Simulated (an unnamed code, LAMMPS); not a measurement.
# Settings and their price: glassy 77P2O5-23MgO (mol %) (76 atoms)

Density of this cell: 2.49 g/cm³. The cell holds 76 atoms: 20 P, 3 Mg and 53 O. Its edges and angles: a = 10.092 Å, b = 10.092 Å, c = 10.092 Å, α = 90.0°, β = 90.0°, γ = 90.0°. 76 atoms (20 P, 3 Mg, 53 O) placed at random at 2.41 g/cm³, melted at 4000 K for 10 ps at fixed volume with the Morse and Coulomb pair potential with partial charges (Pedone, Malavasi, Menziani, Cormack and Segre, J. Phys. Chem. B 110, 11780 (2006)). Quenched from 4000 K to 300 K at 20 K/ps and fixed volume, held 10 ps at zero pressure.

Geometry: as built.

Reference run: Kohn-Sham DFT, PBE, PAW (set soft_2), plane waves (unnamed code), cutoff 420 eV, Γ point, fixed occupations.

| Quantity | Value |
| --- | --- |
| r.m.s. force component | 1.724 eV/Å |
| pressure | 2.108 GPa |
| gap (highest filled to lowest empty level) | 1.088 eV |
| SCF cycles | 10 |
| time | 26 s on 4 threads of Arm Neoverse N1, shared host |

Q: Estimate how much each variant changes the results, and its time and memory.
- cutoff 300 eV
- cutoff 350 eV
- functional r2SCAN (500 eV)
- support functions medium

Differences are against the plane-wave reference (Kohn-Sham DFT, PBE, PAW (set soft_2), plane waves), whose r.m.s. force component is 1.72 eV/Å. Energies are set beside the reference only for runs with its functional, potentials and electron count. The program adds a Pulay correction for the finite basis to its stress, so pressure follows the cutoff otherwise than in a code without one. Times are for 4 threads of Arm Neoverse N1, shared host. The reference's time includes grids, which some other runs skip.

| run | Δ force, r.m.s. (meV/Å) | share of r.m.s. force (%) | Δ energy (meV/atom) | Δ pressure (GPa) | Δ gap (eV) | cycles | time | host memory (GiB) |
| --- | --- | --- | --- | --- | --- | --- | --- | --- |
| reference | - | - | - | - | - | 10 | 26 s | 1.2 |
| cutoff 300 eV | 55.9 | 3.24 | 319 | 0.477 | -0.0225 | 10 | 16 s | 0.84 |
| cutoff 350 eV | 7.84 | 0.455 | 56.2 | -0.098 | -0.0066 | 10 | 18 s | 0.97 |
| functional r2SCAN (500 eV) | 240 | 13.9 | - | -5.66 | 0.621 | 10 | 63 s | 2.5 |
| support functions medium | 0.924 | 0.0536 | -5.78 | 0.0164 | -3.0e-4 | 15 | 4.2 min | 2.6 |

The change to functional r2SCAN (500 eV) moves the forces by 240 meV/Å r.m.s. (14 %). Among numerical settings the force difference runs from 0.92 meV/Å (support functions medium) to 56 meV/Å (cutoff 300 eV). At 76 atoms the run with support functions medium takes roughly 10.0 times the time of plane waves (whose run also made extra analyses, so the like-for-like ratio is larger), in 15 SCF cycles against 10. In energy the support functions at preset levels lie below plane waves at 420 eV. Their grid holds more waves than that cutoff, so part of the difference is likely the reference's own basis error. 

[Hosts, paths, dates, database ids (printed as entryN), source tags and the programs' standing remarks are cut or masked in the printed files.]
